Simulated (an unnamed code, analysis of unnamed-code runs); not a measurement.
# monolayer GeS with S_Ge, part 2 of 2

Question: what does S_Ge cost in monolayer GeS, which spin state does it take, and where do its states lie against the vacuum level? Model: a cell of 48 host atoms with 1 Ge taken out and 1 S put in, with vacuum above and below.

unnamed code; plane-wave PAW DFT, PBE; supercells relaxed in a periodic cell with vacuum, the primitive cell and the final single points with the Coulomb interaction cut along the normal.

So far. Step 4 (Band edges against the vacuum level): The band edges were searched for over the zone, on the density of this mesh. The valence top lies 5.11 eV and the conduction bottom 3.34 eV below the vacuum level: a gap of 1.77 eV.

## (5) Relaxing the neutral defect

Level of this step: plane-wave PAW DFT, PBE, fully periodic cell with vacuum; relaxation of a defect in a monolayer at fixed charge, a uniform background where charged (unnamed code).

Atoms start from random displacements, so no symmetry is imposed. The relaxation runs in a plain periodic cell, 17 Å high against 32 Å with the cut-off, with 14 Å between the perfect sheet and its image; that is cheaper, but a defect with a dipole feels the field of its images there.

File q0.relax_smeared/input.yaml:

```yaml
crystal:
  lattice:
    - [13.59862755, 0.0, 0.0]
    - [0.0, 14.54752613, 0.0]
    - [0.0, 0.0, 17.0]
  atoms:
    - { symbol: Ge, position: [0.00137449, 0.0, 0.42430647] }
    - { symbol: Ge, position: [0.16804115, 0.125, 0.57569353] }
    - { symbol: S, position: [0.28862551, 0.25, 0.56209735] }
    - { symbol: S, position: [0.12195885, 0.125, 0.43790265] }
    - { symbol: Ge, position: [0.00137449, 0.25, 0.42430647] }
    - { symbol: Ge, position: [0.16804115, 0.375, 0.57569353] }
    - { symbol: S, position: [0.28862551, 0.5, 0.56209735] }
    - { symbol: S, position: [0.12195885, 0.375, 0.43790265] }
    - { symbol: Ge, position: [0.00137449, 0.5, 0.42430647] }
    - { symbol: Ge, position: [0.16804115, 0.625, 0.57569353] }
    - { symbol: S, position: [0.28862551, 0.75, 0.56209735] }
    - { symbol: S, position: [0.12195885, 0.625, 0.43790265] }
    - { symbol: Ge, position: [0.00137449, 0.75, 0.42430647] }
    - { symbol: Ge, position: [0.16804115, 0.875, 0.57569353] }
    - { symbol: S, position: [0.28862551, 1.0, 0.56209735] }
    - { symbol: S, position: [0.12195885, 0.875, 0.43790265] }
    - { symbol: Ge, position: [0.33470782, 0.0, 0.42430647] }
    - { symbol: Ge, position: [0.50137449, 0.125, 0.57569353] }
    - { symbol: S, position: [0.62195885, 0.25, 0.56209735] }
    - { symbol: S, position: [0.45529218, 0.125, 0.43790265] }
    - { symbol: Ge, position: [0.33470782, 0.25, 0.42430647] }
    - { symbol: S, position: [0.50137449, 0.375, 0.57569353] }
    - { symbol: S, position: [0.62195885, 0.5, 0.56209735] }
    - { symbol: S, position: [0.45529218, 0.375, 0.43790265] }
    - { symbol: Ge, position: [0.33470782, 0.5, 0.42430647] }
    - { symbol: Ge, position: [0.50137449, 0.625, 0.57569353] }
    - { symbol: S, position: [0.62195885, 0.75, 0.56209735] }
    - { symbol: S, position: [0.45529218, 0.625, 0.43790265] }
    - { symbol: Ge, position: [0.33470782, 0.75, 0.42430647] }
    - { symbol: Ge, position: [0.50137449, 0.875, 0.57569353] }
    - { symbol: S, position: [0.62195885, 1.0, 0.56209735] }
    - { symbol: S, position: [0.45529218, 0.875, 0.43790265] }
    - { symbol: Ge, position: [0.66804115, 0.0, 0.42430647] }
    - { symbol: Ge, position: [0.83470782, 0.125, 0.57569353] }
    - { symbol: S, position: [0.95529218, 0.25, 0.56209735] }
    - { symbol: S, position: [0.78862551, 0.125, 0.43790265] }
    - { symbol: Ge, position: [0.66804115, 0.25, 0.42430647] }
    - { symbol: Ge, position: [0.83470782, 0.375, 0.57569353] }
    - { symbol: S, position: [0.95529218, 0.5, 0.56209735] }
    - { symbol: S, position: [0.78862551, 0.375, 0.43790265] }
    - { symbol: Ge, position: [0.66804115, 0.5, 0.42430647] }
    - { symbol: Ge, position: [0.83470782, 0.625, 0.57569353] }
    - { symbol: S, position: [0.95529218, 0.75, 0.56209735] }
    - { symbol: S, position: [0.78862551, 0.625, 0.43790265] }
    - { symbol: Ge, position: [0.66804115, 0.75, 0.42430647] }
    - { symbol: Ge, position: [0.83470782, 0.875, 0.57569353] }
    - { symbol: S, position: [0.95529218, 1.0, 0.56209735] }
    - { symbol: S, position: [0.78862551, 0.875, 0.43790265] }
basis:
  ecutwfc: 420
  xc_grid: 2
hamiltonian:
  xc: pbe
kpoints:
  mp_grid: { grid: [1, 1, 1] }
scf:
  occupations: { method: fermi_dirac, width: 0.01 }
  max_iter: 60
output:
  forces: true
relax:
  f_tol: 0.02
  max_steps: 80
  random_displacement: { amplitude: 0.05, seed: 2743 }
```

On the command line:

```
> dft run input.yaml --threads 4 --pin off --max-ram 15073MiB --backend cpu --events-out ev --progress --plain --runs-dir out
```

Numbers of over 12 decimals in the logs are rounded to 6 here.

The program printed:

```text
[...]
Crystal: 48 atoms, lattice volume = 3363.049 Å³
Basis set: ecut = 420 eV, 65801 PW (Γ), exchange–correlation on 192×200×240 points (8 copies of the dense FFT grid, shifted against one another)
Bands: 284, of which v1, the nominal top of the filled ones, is band 236 counted from 1 (235 counted from 0)
Symmetry: 1 space group operations
k-points: 1
[...]
SCF iter   1: F=—  HF=-121343.378400 eV  |F-HF|=—  |Δ(HF+E_count)|=         —  Δρ=3.79e-3  dr2=7.43e-1  ethr=1.77e-3  ⟨swp⟩=7.0  Hψ=1006  notcnv=0  defer=33
[...]
SCF iter  28: F=-121343.315111 eV  HF=-121343.315118 eV  |F-HF|=7.89e-6  |Δ(HF+E_count)|=   7.64e-8  Δρ=8.91e-6  dr2=9.46e-6  ethr=2.12e-9  ⟨swp⟩=2.0  Hψ=573  notcnv=0
SCF 1 converged in 28 iterations: F = -121343.315111 eV  dr2 = 9.46e-6
[...]
relax step   1: F+E_penalty+E_count = -121343.31511055 eV  Δ(F+E_penalty+E_count) = +0.000e0 eV  max|allowed force component| = 1.607e0 eV/Å  Δτ_max = 0.0000 Å  (28 SCF iters, dr2 threshold 1.00e-5 eV, accepted)
[...]
relax step   2: F+E_penalty+E_count = -121344.18183469 eV  Δ(F+E_penalty+E_count) = -8.667e-1 eV  max|allowed force component| = 1.874e0 eV/Å  Δτ_max = 0.1947 Å  (8 SCF iters, dr2 threshold 1.00e-4 eV, accepted)
relax step   3: F+E_penalty+E_count = -121344.66963544 eV  Δ(F+E_penalty+E_count) = -4.878e-1 eV  max|allowed force component| = 1.174e0 eV/Å  Δτ_max = 0.1913 Å  (6 SCF iters, dr2 threshold 1.00e-4 eV, accepted)
relax step   4: F+E_penalty+E_count = -121344.98295109 eV  Δ(F+E_penalty+E_count) = -3.133e-1 eV  max|allowed force component| = 7.215e-1 eV/Å  Δτ_max = 0.1950 Å  (6 SCF iters, dr2 threshold 1.00e-4 eV, accepted)
relax step   5: F+E_penalty+E_count = -121345.20490720 eV  Δ(F+E_penalty+E_count) = -2.220e-1 eV  max|allowed force component| = 4.465e-1 eV/Å  Δτ_max = 0.2000 Å  (6 SCF iters, dr2 threshold 1.00e-4 eV, accepted)
relax step   6: F+E_penalty+E_count = -121345.34283839 eV  Δ(F+E_penalty+E_count) = -1.379e-1 eV  max|allowed force component| = 3.841e-1 eV/Å  Δτ_max = 0.1980 Å  (6 SCF iters, dr2 threshold 7.52e-5 eV, accepted)
relax step   7: F+E_penalty+E_count = -121345.50359466 eV  Δ(F+E_penalty+E_count) = -1.608e-1 eV  max|allowed force component| = 3.609e-1 eV/Å  Δτ_max = 0.2000 Å  (6 SCF iters, dr2 threshold 5.65e-5 eV, accepted)
relax step   8: F+E_penalty+E_count = -121345.62522162 eV  Δ(F+E_penalty+E_count) = -1.216e-1 eV  max|allowed force component| = 2.460e-1 eV/Å  Δτ_max = 0.1948 Å  (6 SCF iters, dr2 threshold 9.64e-5 eV, accepted)
relax step   9: F+E_penalty+E_count = -121345.66064388 eV  Δ(F+E_penalty+E_count) = -3.542e-2 eV  max|allowed force component| = 2.157e-1 eV/Å  Δτ_max = 0.2000 Å  (6 SCF iters, dr2 threshold 2.81e-5 eV, accepted)
relax step  10: F+E_penalty+E_count = -121345.70195249 eV  Δ(F+E_penalty+E_count) = -4.131e-2 eV  max|allowed force component| = 1.167e-1 eV/Å  Δτ_max = 0.0819 Å  (6 SCF iters, dr2 threshold 2.16e-5 eV, accepted)
relax step  11: F+E_penalty+E_count = -121345.70627094 eV  Δ(F+E_penalty+E_count) = -4.318e-3 eV  max|allowed force component| = 9.572e-2 eV/Å  Δτ_max = 0.0651 Å  (7 SCF iters, dr2 threshold 3.99e-6 eV, accepted)
relax step  12: F+E_penalty+E_count = -121345.71368641 eV  Δ(F+E_penalty+E_count) = -7.415e-3 eV  max|allowed force component| = 8.041e-2 eV/Å  Δτ_max = 0.0876 Å  (7 SCF iters, dr2 threshold 2.68e-6 eV, accepted)
relax step  13: F+E_penalty+E_count = -121345.71246171 eV  Δ(F+E_penalty+E_count) = +1.225e-3 eV  max|allowed force component| = 9.641e-2 eV/Å  Δτ_max = 0.0709 Å  (7 SCF iters, dr2 threshold 4.35e-6 eV, rejected (line search))
[...]
relax step  14: F+E_penalty+E_count = -121345.71977469 eV  Δ(F+E_penalty+E_count) = -6.088e-3 eV  max|allowed force component| = 1.282e-2 eV/Å  Δτ_max = 0.0342 Å  (8 SCF iters, accepted)
SCF converged after 8 iterations
Free energy (F): -121345.719775 eV
[...]
Internal energy: -121345.719775 eV  (E = F + TS)
E sigma→0 (E₀):  -121345.719775 eV
Fermi energy:    -0.665944 eV
[...]
--- Forces (eV/Å), atoms counted from 1 ---
  atom   1  Ge    -0.00419948     0.00283032     0.00042421
  atom   2  Ge    -0.00212146     0.00340937     0.00124467
  atom   3  S     -0.00765669    -0.00072608     0.00067244
  [... 3 atoms left out ...]
  atom   7  S     -0.00515245     0.00136693    -0.00022335
  [... 10 atoms left out ...]
  atom  18  Ge     0.00763520    -0.00097279    -0.00330816
  atom  19  S      0.00591420    -0.00106541    -0.00724020
  [... 1 atom left out ...]
  atom  21  Ge     0.01075005     0.00754762     0.00284072
  atom  22  S     -0.00209046     0.01282146     0.00397765
  atom  23  S     -0.00028631    -0.00695576     0.00472510
  atom  24  S     -0.01167092    -0.00679570    -0.00388629
  atom  25  Ge     0.00339454    -0.00293481     0.00095876
  atom  26  Ge    -0.00228261    -0.00271696    -0.00913153
  [... 22 atoms left out ...]
  max |Σ_I F_I| component: 3.53e-5 eV/Å
--- Relaxed structure (14 steps of the walk, 13 accepted, 0 SCFs on fresh bases) ---
  F+E_penalty+E_count = -121345.71977469 eV   max|allowed force component| = 1.282e-2 eV/Å
  atoms:
    - { symbol: Ge, position: [0.003738, -0.003129, 0.421972] }
    - { symbol: Ge, position: [0.164588, 0.123008, 0.570129] }
    - { symbol: S, position: [0.283833, 0.249097, 0.554858] }
    [... 3 atoms left out ...]
    - { symbol: S, position: [0.289174, 0.495676, 0.564754] }
    [... 10 atoms left out ...]
    - { symbol: Ge, position: [0.479353, 0.123828, 0.559147] }
    - { symbol: S, position: [0.604601, 0.248906, 0.537901] }
    [... 1 atom left out ...]
    - { symbol: Ge, position: [0.308480, 0.241806, 0.415680] }
    - { symbol: S, position: [0.518774, 0.366448, 0.525903] }
    - { symbol: S, position: [0.659768, 0.519025, 0.592248] }
    - { symbol: S, position: [0.440037, 0.363342, 0.418928] }
    - { symbol: Ge, position: [0.335452, 0.506840, 0.429609] }
    - { symbol: Ge, position: [0.525273, 0.626394, 0.594537] }
    [... 22 atoms left out ...]
```

The job ended after 4.2 min (4 threads of Arm Neoverse V2, shared host; peak memory 3 GiB; 16 min of CPU time).

In the next tables energies count from the displaced start, and moves from the positions in the input.

The steps of the relaxation:

```
step  energy less that of the first step (eV)  largest force component (eV/Å)
   1                                   0.0000                          1.6072
   2                                  -0.8667                          1.8739
   3                                  -1.3545                          1.1743
   4                                  -1.6678                          0.7215
   5                                  -1.8898                          0.4465
   6                                  -2.0277                          0.3841
   7                                  -2.1885                          0.3609
   8                                  -2.3101                          0.2460
   9                                  -2.3455                          0.2157
  10                                  -2.3868                          0.1167
  11                                  -2.3912                          0.0957
  12                                  -2.3986                          0.0804
  13                                  -2.3974                          0.0964
  14                                  -2.4047                          0.0128
```

Relaxation step 13 was tried and not accepted.

The atoms that moved most (Å, from the sites as typed, ahead of the random displacement, the mean shift of all atoms taken out):

```
atom      dx      dy      dz  length
 S22   0.240  -0.125  -0.844   0.886
 S23   0.517   0.276   0.515   0.781
Ge41  -0.041   0.049   0.488   0.492
 S19  -0.233  -0.016  -0.409   0.471
Ge26   0.328   0.020   0.323   0.461
 S24  -0.204  -0.170  -0.320   0.416
Ge18  -0.296  -0.018  -0.279   0.407
Ge21  -0.354  -0.120  -0.144   0.400
```

Neighbours of the ideal centre at the end:

```
atom  distance (Å)
 S22         0.888
 S19         2.398
 S24         2.798
 S23         3.018
  S7         3.383
  S3         3.497
Ge41         3.576
Ge18         3.677
Ge26         3.686
```

Among the atoms that came to bonding distance: S19–S22 2.08 Å (from 2.46); S24–S22 2.11 Å (from 2.42).

All neutral relaxations:

```
moment (μB)  filling        outcome  structures computed  largest displacement from the input (Å)  added thickness (Å)     time
          0    fixed  not converged                    -                                        -                    -     70 s
          0  smeared      converged                   14                                     0.89                 0.62  4.2 min
```

With the common shift of the atoms taken out, the largest displacement is 0.89 Å, and the sheet with its defect is 0.62 Å thicker than the perfect one.

## (6) Energies and states on the vacuum scale

Single points with the cut-off give energies without the images along the normal, and levels against the vacuum; the images in the plane remain.

The cell differs from the one that the last finished run ended in (c 17.000 → 32.000 Å).

File q0.point.pbe/input.yaml:

```yaml
crystal:
  lattice:
    - [13.59862755, 0.0, 0.0]
    - [0.0, 14.54752613, 0.0]
    - [0.0, 0.0, 32.0]
  atoms:
    - { symbol: Ge, position: [0.00373842, -0.00312891, 0.45854741] }
    - { symbol: Ge, position: [0.16458758, 0.12300821, 0.53725583] }
    - { symbol: S, position: [0.28383261, 0.2490974, 0.52914339] }
[... 3 atom lines left out ...]
    - { symbol: S, position: [0.28917389, 0.49567642, 0.53440075] }
[... 11 atom lines left out ...]
    - { symbol: S, position: [0.6046009, 0.24890636, 0.52013474] }
[... 2 atom lines left out ...]
    - { symbol: S, position: [0.51877405, 0.36644805, 0.51376071] }
    - { symbol: S, position: [0.65976759, 0.51902475, 0.54900671] }
    - { symbol: S, position: [0.44003679, 0.36334184, 0.45693072] }
[... 23 atom lines left out ...]
    - { symbol: S, position: [0.79105326, 0.88071585, 0.46784542] }
  periodic: [true, true, false]
basis:
  ecutwfc: 420
  xc_grid: 2
hamiltonian:
  xc: pbe
kpoints:
  mp_grid: { grid: [1, 1, 1] }
scf:
  occupations: { method: fermi_dirac, width: 0.01 }
  max_iter: 60
output:
  forces: true
  eigenvalues: true
  eigenstates: { localisation: true }
  populations: true
checkpoint:
  write: "../q0.point.pbe.run"
  compress: false
  write_wavefunctions: false
  write_every: 100000
```

The program printed:

```text
[...]
Crystal: 48 atoms, lattice volume = 6330.444 Å³
Basis set: ecut = 420 eV, 123735 PW (Γ), exchange–correlation on 192×200×432 points (8 copies of the dense FFT grid, shifted against one another)
Bands: 284, of which v1, the nominal top of the filled ones, is band 236 counted from 1 (235 counted from 0)
Symmetry: 1 space group operations
[...]
k-points: 1
[...]
SCF iter   1: F=—  HF=-121345.758216 eV  |F-HF|=—  |Δ(HF+E_count)|=         —  Δρ=1.07e-3  dr2=1.68e-1  ethr=1.77e-3  ⟨swp⟩=9.0  Hψ=1128  notcnv=0  defer=33
[...]
SCF iter  11: F=-121345.719481 eV  HF=-121345.719481 eV  |F-HF|=6.54e-8  |Δ(HF+E_count)|=   2.09e-7  Δρ=5.04e-7  dr2=2.64e-8  ethr=2.12e-11  ⟨swp⟩=20.0  Hψ=1655  notcnv=0
SCF 1 converged in 11 iterations: F = -121345.719481 eV  dr2 = 2.64e-8
[...]
SCF converged after 11 iterations
Free energy (F): -121345.719481 eV
[...]
Internal energy: -121345.719481 eV  (E = F + TS)
E sigma→0 (E₀):  -121345.719481 eV
Fermi energy:    -4.274060 eV
[...]
--- Forces (eV/Å), atoms counted from 1 ---
  atom   1  Ge    -0.00404630     0.00287270     0.00157040
  atom   2  Ge    -0.00234612     0.00339493     0.00247572
  atom   3  S     -0.00720131    -0.00076799    -0.00071602
  [... 3 atoms left out ...]
  atom   7  S     -0.00461897     0.00146357    -0.00156995
  [... 10 atoms left out ...]
  atom  18  Ge     0.00744601    -0.00099339    -0.00202732
  atom  19  S      0.00614737    -0.00072856    -0.00805613
  [... 2 atoms left out ...]
  atom  22  S     -0.00149057     0.01282549     0.00422715
  atom  23  S     -0.00006076    -0.00721852     0.00325194
  atom  24  S     -0.01204272    -0.00685813    -0.00419596
  atom  25  Ge     0.00336731    -0.00281149     0.00236183
  atom  26  Ge    -0.00241849    -0.00291565    -0.00776231
  [... 14 atoms left out ...]
  atom  41  Ge    -0.00045760     0.00667439     0.00132343
  [... 7 atoms left out ...]
  max |Σ_I F_I| component: 6.99e-5 eV/Å
--- Band table (eV) ---
[...]
° read free of the cell's end (the report's vacuum.weakly_bound_levels)
--- Löwdin populations: 48 sites ---
  site symbol       q [e]
     0     Ge     13.7296
     1     Ge     13.7271
     2      S      6.1819
  [... 3 atoms left out ...]
     6      S      6.1902
  [... 10 atoms left out ...]
    17     Ge     13.7159
    18      S      5.9803
  [... 2 atoms left out ...]
    21      S      5.8653
    22      S      6.2677
    23      S      6.0383
    24     Ge     13.7185
    25     Ge     13.7176
  [... 14 atoms left out ...]
    40     Ge     13.7322
  [... 7 atoms left out ...]
  spilling = 0.004248 (of n_electrons = 472.000000)
```

Run time: 69 s. Hardware: 4 threads; peak memory 5.3 GiB.

With the cut-off the largest force on the relaxed structure is 0.014 eV/Å, so the structure stays at rest.

From eigenstates.tsv, first k-point; energies on the run's zero. The participation number counts the atoms that a state is spread over, of 48; bands count from 0.

```
spin  band  energy (eV)  occupation  participation  largest share on  share
both   230       -5.534        2.00           26.1               S39   0.08
both   231       -5.470        2.00           28.6               S35   0.07
both   232       -5.297        2.00           26.0               S23   0.11
both   233       -5.174        2.00           31.4               S43   0.08
both   234       -5.162        2.00           16.3               S23   0.14
both   235       -5.051        2.00           27.5               S22   0.08
both   236       -3.497        0.00           13.6               S22   0.17
both   237       -3.218        0.00           36.6              Ge37   0.05
both   238       -3.154        0.00           32.6              Ge18   0.07
both   239       -3.072        0.00           24.5               S22   0.10
both   240       -2.947        0.00           27.5              Ge25   0.10
```

Under PBE at the zone centre alone, the highest filled state is spread over 28 of 48 atoms, and the lowest empty one, 1.55 eV above it, is spread over 14 of 48 atoms.

Valence electrons by atom (Löwdin), nearest atoms first, with the excess over far atoms of the same element, which can also hold differences between inequivalent host sites (the log counts sites from 0):

```
atom  distance from the centre (Å)  electrons  excess
 S22                          0.89      5.865  -0.329
 S19                          2.40      5.980  -0.214
 S24                          2.80      6.038  -0.156
 S23                          3.02      6.268   0.074
  S7                          3.38      6.190  -0.004
  S3                          3.50      6.182  -0.012
Ge41                          3.58     13.732   0.002
Ge18                          3.68     13.716  -0.014
```

Formation energy from total energies, with Ge (diamond) and S (S12 rings, Pnnm; not the stable S8 form) as references:

```
total moment (μB)  formation energy (eV)
                0                   1.44
```

At the limits that the elements set: 1.91 eV (Ge-rich) and 0.96 eV (S-rich); other compounds of these elements are not counted.

Levels in the gap that spread over about a quarter of the atoms at most (wider ones, and those within about 0.1 eV of an edge, are left out):

```
spin  occupation  above the perfect sheet's valence top (eV)  atoms it spreads over
both        0.00                                        1.61                   13.6
```

## (7) Outcome

| Property | Result |
| --- | --- |
| valence top of the perfect sheet below vacuum | 5.11 eV |
| gap of the perfect sheet (PBE) | 1.77 eV |
| largest displacement, common shift taken out | 0.89 Å |
| atoms nearest to the centre | S 0.89, S 2.40, S 2.80, S 3.02, S 3.38, S 3.50 Å |
| formation energy, elements as references (PBE) | 1.44 eV |
| moment of the lowest state among those obtained | 0 μB |
| levels over 0.1 eV inside the gap, on about a quarter of the atoms or fewer | 1 |

In words: Under PBE the neutral defect costs 1.44 eV against the perfect sheet and the elements' reference phases, without spin polarisation, the only state obtained. 1 localised Kohn–Sham level lies inside the gap, counting those on about a quarter of the atoms or fewer and clear of the band edges; the lowest empty one is 0.16 eV below the conduction bottom. Keep in mind: the images lie 13.6 Å apart in the plane; semilocal functionals make the gap too small and spread bound carriers; Kohn–Sham levels are not transition levels, and excitons, strong in sheets, are left out; a free-standing sheet, no substrate.

[Logs are printed without paths, hosts, clocks, repeated set-up lines and the standing remarks that a program may print on its own settings, such as how far it seeks lower states.]

[Hosts, paths, dates, database ids (printed as entryN), source tags and the programs' standing remarks are cut or masked in the printed files.]

[Maps of the electrostatic potential energy from the unnamed code leave out the sawtooth potential of an applied field or a dipole correction, so their vacuum need not be flat.]
